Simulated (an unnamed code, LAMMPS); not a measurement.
**A ladder of settings on liquid Na(Br,F) at 1100 K (72 atoms)**

Aim: see how far forces, energy, pressure and gap of liquid Na(Br,F) at 1100 K (72 atoms) move when the settings change, and what each change costs. A setting counts as converged where the r.m.s. difference of forces stays under 1 % of the r.m.s. force.

Main program and level: unnamed code; Kohn-Sham DFT, PBE, PAW (set soft_2), plane waves.

**1. Set-up**

The cell holds 72 atoms: 36 Na, 18 Br and 18 F. Its edges and angles: a = 12.480 Å, b = 12.480 Å, c = 12.480 Å, α = 90.0°, β = 90.0°, γ = 90.0°. 72 atoms (36 Na, 18 Br, 18 F) placed at random at 2.23 g/cm³, melted at 1800 K for 10 ps at fixed volume with the Lennard-Jones and Coulomb ion parameters for SPC/E (Joung and Cheatham, J. Phys. Chem. B 112, 9020 (2008)), full charges. Snapshot at the end of a hold of 20 ps at 1100 K and fixed volume.

Before any run, some limits are plain. The starting topology of bonds comes from the classical model, and needn't be the one that DFT or experiment would give. The ion parameters were fitted for water, not for melts, so the starting structure of this cell may lie well off the real melt's. Only the Γ point is sampled in the main run, in a cell whose shortest periodic width is 12 Å.

**2. Making the structure**

A classical potential makes the cell.

This step: classical MD, Lennard-Jones and Coulomb ion parameters for SPC/E (Joung and Cheatham, J. Phys. Chem. B 112, 9020 (2008)), full charges (LAMMPS 22 Jul 2025 - Update 4).

Contents of in.lmp:

```
# melt-quench of Na36Br18F18
units metal
atom_style charge
boundary p p p
region box block 0 12.4798 0 12.4798 0 12.4798
create_box 3 box
mass 1 22.9898   # Na
mass 2 79.9040   # Br
mass 3 18.9984   # F
create_atoms 1 random 36 114892 NULL overlap 2.16 maxtry 2000
create_atoms 2 random 18 114899 NULL overlap 2.16 maxtry 2000
create_atoms 3 random 18 114906 NULL overlap 2.16 maxtry 2000
pair_style lj/cut/coul/long 9.0
pair_modify mix arithmetic tail yes
pair_coeff 1 1 0.015292 2.1595   # Na
pair_coeff 2 2 0.001169 4.9017   # Br
pair_coeff 3 3 0.000321 4.0215   # F
set type 1 charge 1
set type 2 charge -1
set type 3 charge -1
kspace_style pppm 1.0e-4
neigh_modify delay 0 every 1 check yes
thermo_style custom step time temp pe press density
thermo_modify norm yes
timestep 0.002
thermo 100
min_style cg
minimize 1e-4 1e-4 200 2000
reset_timestep 0
velocity all create 1800 114893 mom yes dist gaussian
fix lim all nve/limit 0.05
fix lan all langevin 1800 1800 0.2 114894 zero yes
thermo 500
run 1000 post no
# [... 10 lines left out ...]
compute msd all msd com yes
thermo 2500
fix md all nvt temp 1100 1100 0.2
run 10000 post no
print "== T1100: mean square displacement over the hold $(c_msd[4]:%.2f) A^2"
unfix md
uncompute msd
write_dump all custom T1100.dump id type xs ys zs modify sort id
```

Command:

```sh
$ lmp -in in.lmp -log none -nocite
```

Numbers of over 12 decimals in the logs are rounded to 6 here.

Output:

```text
LAMMPS (22 Jul 2025 - Update 4)
Created orthogonal box = (0 0 0) to (12.4798 12.4798 12.4798)
Created 36 atoms
Created 18 atoms
Created 18 atoms
PPPM initialization ...
  G vector (1/distance) = 0.31396793
  grid = 9 9 9
  estimated relative force accuracy = 6.1813219e-05
   Step          Time           Temp          PotEng         Press         Density
         0   0              0              2.4107305      986520.02      2.2279894
        96   0.192          0             -4.1785084     -5171.2785      2.2279894
96 steps with 72 atoms
Minimization stats:
  Stopping criterion = energy tolerance
[... 18 lines left out ...]
5000 steps with 72 atoms
   Step          Time           Temp          PotEng         Press         Density
[... 5 lines left out ...]
2500 steps with 72 atoms
   Step          Time           Temp          PotEng         Press         Density
[... 2 lines left out ...]
     12500   25             1171.1785     -4.0432528      8469.0651      2.2279894
     15000   30             1255.9247     -4.0257077      2401.815       2.2279894
     17500   35             1107.765      -4.0901686     -1374.8602      2.2279894
     18500   37             1041.3619     -4.0623358      3279.6301      2.2279894
10000 steps with 72 atoms
== T1100: mean square displacement over the hold 24.91 A^2
```

**3. Plane-wave single point**

The first run fixes the reference, at a cutoff of 420 eV.

Contents of input.yaml:

```yaml
crystal:
  lattice:
    - [12.4798, 0.0, 0.0]
    - [0.0, 12.4798, 0.0]
    - [0.0, 0.0, 12.4798]
  atoms:
    - { symbol: Na, position: [0.03634, 0.91696, 0.26705] }
    - { symbol: Na, position: [0.93459, 0.09507, 0.99723] }
    - { symbol: Na, position: [0.58879, 0.71696, 0.5385] }
    - { symbol: Na, position: [0.86993, 0.78621, 0.4023] }
    - { symbol: Na, position: [0.3586, 0.13108, 0.81569] }
    - { symbol: Na, position: [0.50297, 0.45713, 0.40636] }
    - { symbol: Na, position: [0.03979, 0.06376, 0.46036] }
    - { symbol: Na, position: [0.47852, 0.37997, 0.79843] }
    - { symbol: Na, position: [0.68562, 0.30491, 0.9849] }
    - { symbol: Na, position: [0.98815, 0.6425, 0.09799] }
    - { symbol: Na, position: [0.51775, 0.62148, 0.97828] }
    - { symbol: Na, position: [0.27838, 0.49527, 0.68506] }
    - { symbol: Na, position: [0.2329, 0.82144, 0.49388] }
    - { symbol: Na, position: [0.61814, 0.97435, 0.68618] }
    - { symbol: Na, position: [0.46732, 0.9563, 0.39354] }
    - { symbol: Na, position: [0.96211, 0.89158, 0.67287] }
    - { symbol: Na, position: [0.25156, 0.64216, 0.99411] }
    - { symbol: Na, position: [0.75941, 0.80684, 0.03661] }
    - { symbol: Na, position: [0.75808, 0.05617, 0.27322] }
    - { symbol: Na, position: [0.12141, 0.57599, 0.45802] }
    - { symbol: Na, position: [0.97765, 0.3238, 0.76142] }
    - { symbol: Na, position: [0.82154, 0.48434, 0.47671] }
    - { symbol: Na, position: [0.38308, 0.75739, 0.19014] }
    - { symbol: Na, position: [0.9692, 0.22909, 0.20463] }
    - { symbol: Na, position: [0.7366, 0.57687, 0.77399] }
    - { symbol: Na, position: [0.39547, 0.07696, 0.11006] }
    - { symbol: Na, position: [0.51432, 0.88632, 0.01565] }
    - { symbol: Na, position: [0.20181, 0.27287, 0.5751] }
    - { symbol: Na, position: [0.73148, 0.18938, 0.56795] }
    - { symbol: Na, position: [0.89046, 0.44789, 0.99266] }
    - { symbol: Na, position: [0.39736, 0.77079, 0.78461] }
    - { symbol: Na, position: [0.21382, 0.94842, 0.9143] }
    - { symbol: Na, position: [0.29508, 0.3492, 0.1157] }
    - { symbol: Na, position: [0.44898, 0.22401, 0.53758] }
    - { symbol: Na, position: [0.06251, 0.58001, 0.79093] }
    - { symbol: Na, position: [0.71614, 0.63535, 0.23692] }
    - { symbol: Br, position: [0.04128, 0.78943, 0.91682] }
    - { symbol: Br, position: [0.62723, 0.78116, 0.78995] }
    - { symbol: Br, position: [0.18911, 0.74641, 0.27849] }
    - { symbol: Br, position: [0.13048, 0.13216, 0.79316] }
    - { symbol: Br, position: [0.28897, 0.05027, 0.4686] }
    - { symbol: Br, position: [0.63822, 0.25953, 0.37489] }
    - { symbol: Br, position: [0.44877, 0.25842, 0.99443] }
    - { symbol: Br, position: [0.18566, 0.07159, 0.09665] }
    - { symbol: Br, position: [0.92012, 0.47797, 0.27975] }
    - { symbol: Br, position: [0.11601, 0.46148, 0.02275] }
    - { symbol: Br, position: [0.96145, 0.25927, 0.50136] }
    - { symbol: Br, position: [0.57305, 0.50671, 0.61864] }
    - { symbol: Br, position: [0.84963, 0.07237, 0.74] }
    - { symbol: Br, position: [0.45453, 0.51678, 0.1626] }
    - { symbol: Br, position: [0.93654, 0.6559, 0.58532] }
    - { symbol: Br, position: [0.30713, 0.39493, 0.42505] }
    - { symbol: Br, position: [0.68902, 0.03217, 0.03278] }
    - { symbol: Br, position: [0.70288, 0.94072, 0.43092] }
    - { symbol: F, position: [0.03269, 0.88116, 0.47221] }
    - { symbol: F, position: [0.1076, 0.43095, 0.6618] }
    - { symbol: F, position: [0.93654, 0.06488, 0.3049] }
    - { symbol: F, position: [0.59818, 0.74071, 0.11867] }
    - { symbol: F, position: [0.57303, 0.16098, 0.65377] }
    - { symbol: F, position: [0.85746, 0.26661, 0.0691] }
    - { symbol: F, position: [0.38771, 0.95918, 0.86853] }
    - { symbol: F, position: [0.35098, 0.28746, 0.7068] }
    - { symbol: F, position: [0.46386, 0.84952, 0.59035] }
    - { symbol: F, position: [0.25457, 0.64939, 0.57137] }
    - { symbol: F, position: [0.62104, 0.46422, 0.91182] }
    - { symbol: F, position: [0.90634, 0.79582, 0.20072] }
    - { symbol: F, position: [0.37138, 0.76461, 0.98928] }
    - { symbol: F, position: [0.8874, 0.47605, 0.81256] }
    - { symbol: F, position: [0.34657, 0.58145, 0.84244] }
    - { symbol: F, position: [0.78738, 0.62386, 0.04318] }
    - { symbol: F, position: [0.71701, 0.62491, 0.4119] }
    - { symbol: F, position: [0.44163, 0.93393, 0.20825] }
kpoints:
  mp_grid: { grid: [1, 1, 1] }
hamiltonian:
  xc: pbe
scf:
  occupations: { method: fermi_dirac, width: 0.05 }
output:
  forces: true
  stress: true
  populations: true
  dos:
    method: { smearing: { sigma: 0.15 } }
    de: 0.1
    projected: { site_lists: { Br: [Br], F: [F], Na: [Na] } }
  eigenvalues: true
  bader: true
  write_density: true
  write_potential: true
  volumetric_format: npy
```

Command:

```sh
$ dft run input.yaml --threads 8 --pin off --max-ram 15872MiB --backend cpu --events-out ev --progress --plain --runs-dir out
```

Output:

```text
Engine: dft, x86_64-unknown-linux-gnu
Pseudopotentials: kind: paw
Pseudopotential: Na, paw, valence charge 9, recommended cutoff 420 eV (normal), Na.paw
Pseudopotential: Br, paw, valence charge 7, recommended cutoff 420 eV (normal), Br.paw
Pseudopotential: F, paw, valence charge 7, recommended cutoff 420 eV (normal), F.paw
[... 5 lines on functional and potentials left out ...]
Crystal: 72 atoms, lattice volume = 1943.672 Å³
Basis set: ecut = 420 eV, 37993 PW (Γ), exchange–correlation on 180×180×180 points (8 copies of the dense FFT grid, shifted against one another)
Bands: 360, of which v1, the nominal top of the filled ones, is band 288 counted from 1 (287 counted from 0)
Symmetry: 1 space group operations
Space group: P1 (ITA 1), of the structure as read, at distance tolerance 1.2e-4 Å
k-points: 1
[... 7 lines on functional and potentials left out ...]
Initial density: superposition of atomic densities (neutral atoms: chi_scale 0, normalization atom), corrected by the library's trained network
Initial wavefunctions: pseudopotential atomic-orbital guess
Functional: x = pbe(κ = 0.804, μ = 0.219515), c = pbe(β = 0.066725)
SCF iter   1: F=—  HF=-118247.863108 eV  |F-HF|=—  |Δ(HF+E_count)|=         —  Δρ=1.11e-3  dr2=5.04e-2  ethr=1.77e-3  ⟨swp⟩=6.0  Hψ=1413  notcnv=0  defer=48
preconditioner: auto → Resta (q_TF=auto, 2.228 Å⁻¹)  ε∞=2.9  [insulator: Δε(μ)=2.991 eV  Ē_g=9.820 eV  σ=0.050 eV  W_gap=1.00  n_scr=364 (ndim 8)  ℏωp=13.4 eV  f_vac=0.245  D(μ)=0.00/eV (n_scr^D=0)  ε∞_Penn≈2.9]
SCF iter   2: F=—  HF=-118247.837884 eV  |F-HF|=—  |Δ(HF+E_count)|=   2.52e-2  Δρ=6.18e-4  dr2=1.30e-2  ethr=8.76e-6  ⟨swp⟩=2.0  Hψ=659  notcnv=0  defer=67
SCF iter   3: F=—  HF=-118247.837264 eV  |F-HF|=—  |Δ(HF+E_count)|=   6.20e-4  Δρ=3.12e-4  dr2=4.31e-3  ethr=2.26e-6  ⟨swp⟩=2.0  Hψ=436  notcnv=0  defer=67
SCF iter   4: F=—  HF=-118247.837101 eV  |F-HF|=—  |Δ(HF+E_count)|=   1.63e-4  Δρ=1.35e-4  dr2=5.29e-4  ethr=7.49e-7  ⟨swp⟩=2.0  Hψ=437  notcnv=0  defer=67
SCF iter   5: F=—  HF=-118247.837166 eV  |F-HF|=—  |Δ(HF+E_count)|=   6.45e-5  Δρ=8.24e-5  dr2=1.01e-4  ethr=9.18e-8  ⟨swp⟩=2.0  Hψ=576  notcnv=0  defer=67
SCF iter   6: F=—  HF=-118247.837195 eV  |F-HF|=—  |Δ(HF+E_count)|=   2.96e-5  Δρ=2.65e-5  dr2=1.18e-5  ethr=1.75e-8  ⟨swp⟩=2.0  Hψ=531  notcnv=0  defer=67
SCF iter   7: F=—  HF=-118247.839790 eV  |F-HF|=—  |Δ(HF+E_count)|=   2.59e-3  Δρ=2.32e-5  dr2=7.34e-6  ethr=2.04e-9  ⟨swp⟩=2.0  Hψ=577  notcnv=0  defer=67
SCF iter   8: F=—  HF=-118247.839790 eV  |F-HF|=—  |Δ(HF+E_count)|=   4.04e-7  Δρ=3.75e-6  dr2=2.23e-7  ethr=1.27e-9  ⟨swp⟩=2.0  Hψ=497  notcnv=0  defer=67
SCF iter   9: F=-118247.839791 eV  HF=-118247.839791 eV  |F-HF|=3.90e-8  |Δ(HF+E_count)|=   3.69e-7  Δρ=2.52e-6  dr2=8.27e-8  ethr=1.74e-11  ⟨swp⟩=19.0  Hψ=3081  notcnv=0
SCF 1 converged in 9 iterations: F = -118247.839791 eV  dr2 = 8.27e-8
  greatest PAW one-centre occupation: 0.999 electrons in one spin orbital (limit 2), on the Na atom at site 18 (counted from 0), in its partial waves of l = 0
SCF converged after 9 iterations
Free energy (F): -118247.839791 eV
Harris-Foulkes:  -118247.839791 eV  (|F-HF|=3.90e-8)
Internal energy: -118247.839791 eV  (E = F + TS)
E sigma→0 (E₀):  -118247.839791 eV
Fermi energy:    1.595585 eV
--- Per-component energies (eV) ---
  E_band       = -9777.300960
  E_kinetic    = 10462.837143
  E_local      = -74614.092777  (includes V_loc(G=0)·N_el)
  E_nonlocal   = 6722.624320
  E_hartree    = 28004.222162
  E_xc         = -7621.579244
  E_vxc        = -5532.922454  (∫ρ·V_xc dr)
  E_paw        = -53515.371802  (= ΣΔE_a)
  E_vpaw       = -2824.231339  (= ΣTr[D̂ρ^β])
  E_aug_tail   = 0.035648  (compensation charges beyond the density's cutoff)
  E_ewald      = -27686.515241
  E_smearing   = -0.000000  (= −TS)
  E_closure    = -0.000000  (closes the sum)
  Σ components = -118247.839791   (vs F -118247.839791, Δ=0.00e0)
--- Forces (eV/Å), atoms counted from 1 ---
  atom   1  Na    -0.22310709    -0.27458919    -0.14761702
  atom   2  Na    -0.26720019     0.12736112    -0.43677393
  atom   3  Na     0.04097187     0.26998987     0.01786097
  atom   4  Na     0.16295977    -0.23822120    -0.18621079
  atom   5  Na     0.18644857     0.20570949    -0.33937572
  atom   6  Na     0.69607793     0.19935866    -0.40753260
  atom   7  Na    -0.12151071    -0.33530000    -0.11722391
  atom   8  Na     0.19981501     0.28130444     0.10313179
  atom   9  Na    -0.23175912     0.10811872     0.23973718
  atom  10  Na    -0.71504088     0.55576033     0.68478100
  atom  11  Na     0.41438325    -0.14610778    -0.04274952
  atom  12  Na     0.12375964     0.22888666    -0.25137737
  atom  13  Na    -0.05170921    -0.33620870     0.29856918
  atom  14  Na    -0.38019547     0.45173329    -0.24125942
[...]
atom  71  F     -0.24169458     0.29930637     0.10674926
  atom  72  F     -0.05013506     0.05921336    -0.04674811
  max |Σ_I F_I| component: 3.50e-5 eV/Å
--- Stress (GPa, compression-positive) ---
       -1.406027       0.523672      -0.429828
        0.523672      -1.668816      -0.030564
       -0.429828      -0.030564      -1.890773
  P = ⅓ Tr σ = -1.6552 GPa (-16.552 kbar)
--- Band table (eV) ---
  k-point 0: bands = ["-51.4509", "-50.9168", "-50.7835", "-50.6763", [... 344 levels ...], "8.2967", "8.3542", "8.3938", "8.4178", "8.5329", "8.5607", "8.5969", "8.6189", "8.6852", "8.7335", "8.7883", "8.8180"]
--- Löwdin populations: 72 sites ---
  site symbol       q [e]
     0     Na      8.2493
     1     Na      8.2608
     2     Na      8.2514
[...]
71      F      7.7722
  spilling = 0.003023 (of n_electrons = 576.000000)
--- Bader charges: 72 sites ---
  site symbol  charge [e]  shift [e]
     0     Na      0.8809     0.0003
     1     Na      0.8957     0.0001
     2     Na      0.8842     0.0002
[...]
71      F     -0.8989     0.0004
  estimated error of the sums over rays = 3.2e-4 e
```

The job ended after 100 s (8 threads of AMD EPYC 7R13 (Zen 3), shared host; peak memory 2.3 GiB; 12 min of CPU time).

Reading the cycles: dr2 is the Hartree energy of the density residual (eV), the measure of convergence; HF is the Harris–Foulkes estimate of the energy, which meets the free energy F at convergence.

Numbers from this run:

- free energy: -118247.8398 eV
- free energy per atom: -1642.3311 eV/atom
- SCF cycles: 9
- pressure: -1.655 GPa
- r.m.s. force component: 0.321 eV/Å
- longest force: 1.145 eV/Å
- Fermi energy: 1.596 eV
- gap (highest filled to lowest empty level): 3.012 eV
- spilling of the projection: 0.003023

The r.m.s. force component of 0.32 eV/Å and the pressure of -1.7 GPa set the scale for the differences below.

**4. Functional LDA**

LDA has no gradient correction and tends to overbind.

This step: Kohn-Sham DFT, LDA, PAW (set soft_2), plane waves (unnamed code).

input.yaml, the sections that differ from step 3:

```yaml
hamiltonian:
  xc: lda
output:
  forces: true
  stress: true
  populations: true
  dos:
    method: { smearing: { sigma: 0.1 } }
    de: 0.1
    projected: { site_lists: { Br: [Br], F: [F], Na: [Na] } }
  eigenvalues: true
# crystal, kpoints, scf: as in step 3
```

Output:

```text
[...]
Crystal: 72 atoms, lattice volume = 1943.672 Å³
Basis set: ecut = 420 eV, 37993 PW (Γ)
Bands: 360, of which v1, the nominal top of the filled ones, is band 288 counted from 1 (287 counted from 0)
Symmetry: 1 space group operations
[...]
k-points: 1
[...]
SCF iter   1: F=—  HF=-115657.922737 eV  |F-HF|=—  |Δ(HF+E_count)|=         —  Δρ=9.06e-3  dr2=1.11e0  ethr=1.77e-3  ⟨swp⟩=6.0  Hψ=1377  notcnv=0  defer=49
[...]
SCF iter   9: F=—  HF=-115657.541417 eV  |F-HF|=—  |Δ(HF+E_count)|=   2.10e-7  Δρ=3.28e-6  dr2=2.09e-7  ethr=4.68e-10  ⟨swp⟩=2.0  Hψ=434  notcnv=0  defer=65
SCF iter  10: F=-115657.541417 eV  HF=-115657.541417 eV  |F-HF|=1.13e-8  |Δ(HF+E_count)|=   1.17e-7  Δρ=8.59e-7  dr2=1.90e-8  ethr=1.74e-11  ⟨swp⟩=16.0  Hψ=1893  notcnv=0
SCF 1 converged in 10 iterations: F = -115657.541417 eV  dr2 = 1.90e-8
[...]
SCF converged after 10 iterations
Free energy (F): -115657.541417 eV
[...]
Internal energy: -115657.541417 eV  (E = F + TS)
E sigma→0 (E₀):  -115657.541417 eV
Fermi energy:    1.161261 eV
[...]
Σ components = -115657.541417   (vs F -115657.541417, Δ=0.00e0)
--- Forces (eV/Å), atoms counted from 1 ---
  atom   1  Na    -0.34028672    -0.29132930    -0.07900244
  atom   2  Na    -0.30936618     0.19800179    -0.40708836
  atom   3  Na     0.01635120     0.25793426     0.06384462
  atom   4  Na     0.18551363    -0.19941177    -0.17183015
[...]
atom  72  F     -0.10290406     0.04768516    -0.10862164
  max |Σ_I F_I| component: 2.10e-4 eV/Å
--- Stress (GPa, compression-positive) ---
       -3.442081       0.538499      -0.438985
        0.538499      -3.750807       0.083926
       -0.438985       0.083926      -3.785297
  P = ⅓ Tr σ = -3.6594 GPa (-36.594 kbar)
--- Band table (eV) ---
[...]
--- Löwdin populations: 72 sites ---
  site symbol       q [e]
     0     Na      8.2631
     1     Na      8.2737
     2     Na      8.2633
[...]
71      F      7.7577
  spilling = 0.003343 (of n_electrons = 576.000000)
```

Run time: 18 s. Hardware: 8 threads; peak memory 2.1 GiB.

Forces differ from the reference by 71 meV/Å r.m.s., 22 % of their size; the pressure by -2.0 GPa and the gap by -0.27 eV.

(Continued in part 2 of 4.)

[Logs are printed without paths, hosts, clocks, repeated set-up lines and the standing remarks that a program may print on its own settings, such as how far it seeks lower states.]

[Hosts, paths, dates, database ids (printed as entryN), source tags and the programs' standing remarks are cut or masked in the printed files.]
